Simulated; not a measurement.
**Lattice dynamics of SmScO3 (Pnma)**

How does SmScO3 (Pnma) vibrate, and is this structure a minimum?

Main program and level: unnamed code; DFT PBEsol+U, scalar-relativistic, plane waves, PAW; PAW set soft_1.

In doubt: a part-filled 4f shell, where there is one, can sit in one of many states (steps 2, 3, 4, 5), so energies may not be the lowest and differences between runs may mislead.

## Step 1: Starting point

Symmetry: Pnma, No. 62, orthorhombic system. The conventional cell has a = 5.762 Å, b = 7.967 Å, c = 5.534 Å, α = 90.00°, β = 90.00°, γ = 90.00°. Nearest to Sm lie 8 O at 2.31 to 2.85 Å. Nearest to Sc lie 6 O at 2.07 to 2.13 Å. Nearest to O lie 2 Sc at 2.07 to 2.13 Å and 3 Sm at 2.33 to 2.85 Å. O has 2 Sc at 2.10 Å and 2 Sm at 2.31 to 2.38 Å nearest. Farther neighbours and most contacts between anions are not listed.

## Step 2: A magnetic order at the starting cell, magnetic order ferromagnetic

Phonons depend on the magnetic state, so simple orders are compared first, at the starting cell. This run starts ferromagnetic.

File input.yaml:

```yaml
crystal:
  lattice:
    - [5.7622, 0.0, 0.0]
    - [0.0, 7.9674, 0.0]
    - [0.0, 0.0, 5.5343]
  atoms:
    - { symbol: Sm, position: [0.9431, 0.25, 0.0146], spin: 5.0 }
    - { symbol: Sm, position: [0.0569, 0.75, 0.9854], spin: 5.0 }
    - { symbol: Sm, position: [0.5569, 0.75, 0.5146], spin: 5.0 }
    - { symbol: Sm, position: [0.4431, 0.25, 0.4854], spin: 5.0 }
    - { symbol: Sc, position: [0.5, 0.0, 0.0] }
    - { symbol: Sc, position: [0.5, 0.5, 0.0] }
    - { symbol: Sc, position: [0.0, 0.0, 0.5] }
    - { symbol: Sc, position: [0.0, 0.5, 0.5] }
    - { symbol: O, position: [0.3056, 0.9394, 0.6986] }
    - { symbol: O, position: [0.6944, 0.4394, 0.3014] }
    - { symbol: O, position: [0.1944, 0.0606, 0.1986] }
    - { symbol: O, position: [0.8056, 0.5606, 0.8014] }
    - { symbol: O, position: [0.6944, 0.0606, 0.3014] }
    - { symbol: O, position: [0.3056, 0.5606, 0.6986] }
    - { symbol: O, position: [0.8056, 0.9394, 0.8014] }
    - { symbol: O, position: [0.1944, 0.4394, 0.1986] }
    - { symbol: O, position: [0.5488, 0.25, 0.8882] }
    - { symbol: O, position: [0.4512, 0.75, 0.1118] }
    - { symbol: O, position: [0.9512, 0.75, 0.3882] }
    - { symbol: O, position: [0.0488, 0.25, 0.6118] }
kpoints:
  mp_grid: { grid: [6, 4, 6] }
hamiltonian:
  xc: pbesol
  hubbard:
    sites: [{ species: Sm, l: f, u_eff: 6.0 }]
    projectors: ortho-atomic
  pseudopotentials: { kind: paw, paw: { folder: soft_1 }, xc_functional: pbe }
scf:
  occupations: { method: gaussian, width: 0.05 }
  max_iter: 100
output:
  forces: true
  stress: true
  eigenvalues: true
  populations: true
magnetization:
  spin_polarized: true
```

Started as:

```sh
> dft run input.yaml --threads 16 --pin off --max-ram 61440MiB --backend cuda --events-out ev --progress --plain --runs-dir out --max-vram 78GiB
```

Numbers of over 12 decimals in the logs are rounded to 6 here.

Log:

```text
[...]
Occupation matrices written to <dir>
--- Löwdin populations: 20 sites ---
  site symbol       q [e]    m [muB]
     0     Sm     15.0802     5.0599
     1     Sm     15.0802     5.0599
     2     Sm     15.0802     5.0599
     3     Sm     15.0802     5.0599
     4     Sc      9.9341     0.0047
     5     Sc      9.9341     0.0047
     6     Sc      9.9341     0.0047
     7     Sc      9.9341     0.0047
[...]
16      O      6.6157    -0.0188
    17      O      6.6157    -0.0188
    18      O      6.6157    -0.0188
    19      O      6.6157    -0.0188
  spilling = 0.002641 (of n_electrons = 180.000000)
[key lines of the parts left out:]
SCF converged after 20 iterations (8 of them in the search for the orbital order of the open f shells)
```

Run time: 1.9 min. Hardware: 1 × NVIDIA GB200 with 16 threads of Arm Neoverse V2, shared host; peak memory 5.6 GiB; 22 min of CPU time.

Numbers from this step:

```yaml
magnetization: 20.00 μB
absolute_magnetization: 20.59 μB
pressure: -1.816 GPa
gap_on_the_k_mesh: 2.432 eV
volume_per_atom: 12.70 Å³
gap_by_spin: 2.432, 4.341 eV
direct_gap_on_mesh: 2.435 eV
```

At this level the gap is 2.43 eV on the k-mesh of the self-consistent run, which can miss the band edges. The cell carries a net spin moment of 20.00 μB and an absolute one of 20.59 μB.

## Step 3: A magnetic order at the starting cell, magnetic order antiferromagnetic within the cell

Phonons depend on the magnetic state, so simple orders are compared first, at the starting cell. This run starts antiferromagnetic within the cell.

input.yaml, as its differences from that of step 2:

```diff
@@ -8,4 +8,4 @@
     - { symbol: Sm, position: [0.0569, 0.75, 0.9854], spin: 5.0 }
-    - { symbol: Sm, position: [0.5569, 0.75, 0.5146], spin: 5.0 }
-    - { symbol: Sm, position: [0.4431, 0.25, 0.4854], spin: 5.0 }
+    - { symbol: Sm, position: [0.5569, 0.75, 0.5146], spin: -5.0 }
+    - { symbol: Sm, position: [0.4431, 0.25, 0.4854], spin: -5.0 }
     - { symbol: Sc, position: [0.5, 0.0, 0.0] }
```

Log:

```text
[...]
Crystal: 20 atoms, lattice volume = 254.078 Å³
Basis set: ecut = 420 eV, 4991 PW (Γ), exchange–correlation on 80×108×80 points (8 copies of the dense FFT grid, shifted against one another)
Bands: 132, of which v1, the nominal top of the filled ones, is band 90 counted from 1 (89 counted from 0)
Symmetry: 4 space group operations
[...]
k-points: 60 of 144
[...]
Occupation matrices written to <dir>
--- Löwdin populations: 20 sites ---
  site symbol       q [e]    m [muB]
     0     Sm     15.0801     5.0608
     1     Sm     15.0801     5.0608
     2     Sm     15.0801    -5.0608
     3     Sm     15.0801    -5.0608
     4     Sc      9.9341    -0.0013
     5     Sc      9.9341    -0.0013
     6     Sc      9.9341     0.0013
     7     Sc      9.9341     0.0013
[...]
16      O      6.6157     0.0060
    17      O      6.6157     0.0060
    18      O      6.6157    -0.0060
    19      O      6.6157    -0.0060
  spilling = 0.002641 (of n_electrons = 180.000000)
[key lines of the parts left out:]
SCF converged after 20 iterations (8 of them in the search for the orbital order of the open f shells)
```

It took 1.7 min on 1 × NVIDIA GB200 with 16 threads; peak memory 5.3 GiB.

The cell carries a net spin moment of 0.00 μB and an absolute one of 20.49 μB, so the moments cancel.

## Step 4: A magnetic order at the starting cell, magnetic order antiferromagnetic within the cell

Phonons depend on the magnetic state, so simple orders are compared first, at the starting cell. This run starts antiferromagnetic within the cell.

input.yaml, as its differences from that of step 3:

```diff
@@ -7,4 +7,4 @@
     - { symbol: Sm, position: [0.9431, 0.25, 0.0146], spin: 5.0 }
-    - { symbol: Sm, position: [0.0569, 0.75, 0.9854], spin: 5.0 }
-    - { symbol: Sm, position: [0.5569, 0.75, 0.5146], spin: -5.0 }
+    - { symbol: Sm, position: [0.0569, 0.75, 0.9854], spin: -5.0 }
+    - { symbol: Sm, position: [0.5569, 0.75, 0.5146], spin: 5.0 }
     - { symbol: Sm, position: [0.4431, 0.25, 0.4854], spin: -5.0 }
```

Log:

```text
[...]
Crystal: 20 atoms, lattice volume = 254.078 Å³
Basis set: ecut = 420 eV, 4991 PW (Γ), exchange–correlation on 80×108×80 points (8 copies of the dense FFT grid, shifted against one another)
Bands: 132, of which v1, the nominal top of the filled ones, is band 90 counted from 1 (89 counted from 0)
Symmetry: 4 space group operations
[...]
k-points: 48 of 144 (time reversal used)
[...]
Occupation matrices written to <dir>
--- Löwdin populations: 20 sites ---
  site symbol       q [e]    m [muB]
     0     Sm     15.0800     5.0579
     1     Sm     15.0800    -5.0579
     2     Sm     15.0800     5.0579
     3     Sm     15.0800    -5.0579
     4     Sc      9.9341    -0.0000
     5     Sc      9.9341    -0.0000
     6     Sc      9.9341    -0.0000
     7     Sc      9.9341    -0.0000
[...]
16      O      6.6157     0.0072
    17      O      6.6157    -0.0072
    18      O      6.6157     0.0072
    19      O      6.6157    -0.0072
  spilling = 0.002641 (of n_electrons = 180.000000)
[key lines of the parts left out:]
SCF converged after 20 iterations (8 of them in the search for the orbital order of the open f shells)
```

The job ended after 1.8 min (1 × NVIDIA GB200 with 16 threads; peak memory 5.3 GiB; 21 min of CPU time).

The cell carries a net spin moment of 0.00 μB and an absolute one of 20.45 μB, so the moments cancel.

## Step 5: A magnetic order at the starting cell, magnetic order antiferromagnetic within the cell

Phonons depend on the magnetic state, so simple orders are compared first, at the starting cell. This run starts antiferromagnetic within the cell.

input.yaml, as its differences from that of step 4:

```diff
@@ -8,4 +8,4 @@
     - { symbol: Sm, position: [0.0569, 0.75, 0.9854], spin: -5.0 }
-    - { symbol: Sm, position: [0.5569, 0.75, 0.5146], spin: 5.0 }
-    - { symbol: Sm, position: [0.4431, 0.25, 0.4854], spin: -5.0 }
+    - { symbol: Sm, position: [0.5569, 0.75, 0.5146], spin: -5.0 }
+    - { symbol: Sm, position: [0.4431, 0.25, 0.4854], spin: 5.0 }
     - { symbol: Sc, position: [0.5, 0.0, 0.0] }
```

Log:

```text
[...]
Crystal: 20 atoms, lattice volume = 254.078 Å³
Basis set: ecut = 420 eV, 4991 PW (Γ), exchange–correlation on 80×108×80 points (8 copies of the dense FFT grid, shifted against one another)
Bands: 132, of which v1, the nominal top of the filled ones, is band 90 counted from 1 (89 counted from 0)
Symmetry: 4 space group operations
[...]
k-points: 48 of 144 (time reversal used)
[...]
Occupation matrices written to <dir>
--- Löwdin populations: 20 sites ---
  site symbol       q [e]    m [muB]
     0     Sm     15.0801     5.0606
     1     Sm     15.0801    -5.0606
     2     Sm     15.0801    -5.0606
     3     Sm     15.0801     5.0606
     4     Sc      9.9341    -0.0000
     5     Sc      9.9341    -0.0000
     6     Sc      9.9341    -0.0000
     7     Sc      9.9341    -0.0000
[...]
16      O      6.6157    -0.0172
    17      O      6.6157     0.0172
    18      O      6.6157     0.0172
    19      O      6.6157    -0.0172
  spilling = 0.002641 (of n_electrons = 180.000000)
[key lines of the parts left out:]
SCF converged after 20 iterations (8 of them in the search for the orbital order of the open f shells)
```

The job ended after 1.7 min (1 × NVIDIA GB200 with 16 threads; peak memory 5.2 GiB; 20 min of CPU time).

The cell carries a net spin moment of 0.00 μB and an absolute one of 20.53 μB, so the moments cancel.

## Step 6: The orders compared

An antiferromagnetic start is carried into the relaxation if it ends more than 3 meV per atom below the ferromagnetic start.

Numbers from this step:

```
start carried on : ferromagnetic
```

Orders, by row:

| starting order | atoms | energy from the first start (meV/atom) | largest moment (μB) | gap on mesh (eV) | net moment of the cell (μB) | order kept |
| --- | --- | --- | --- | --- | --- | --- |
| ferromagnetic | 20 | 0 | 4.87 | 2.43 | 20 | yes |
| antiferromagnetic within the cell | 20 | -0.1 | 4.87 | 2.46 | 0 | yes |
| antiferromagnetic within the cell | 20 | 0 | 4.87 | 2.47 | 0 | yes |
| antiferromagnetic within the cell | 20 | 0 | 4.87 | 2.45 | 0 | yes |

The start carried on is the ferromagnetic one.

[end of part 1 of 3]

[Logs are printed without paths, hosts, clocks, repeated set-up lines and the standing remarks that a program may print on its own settings, such as how far it seeks lower states.]

[Hosts, paths, dates, database ids (printed as entryN), source tags and the programs' standing remarks are cut or masked in the printed files.]
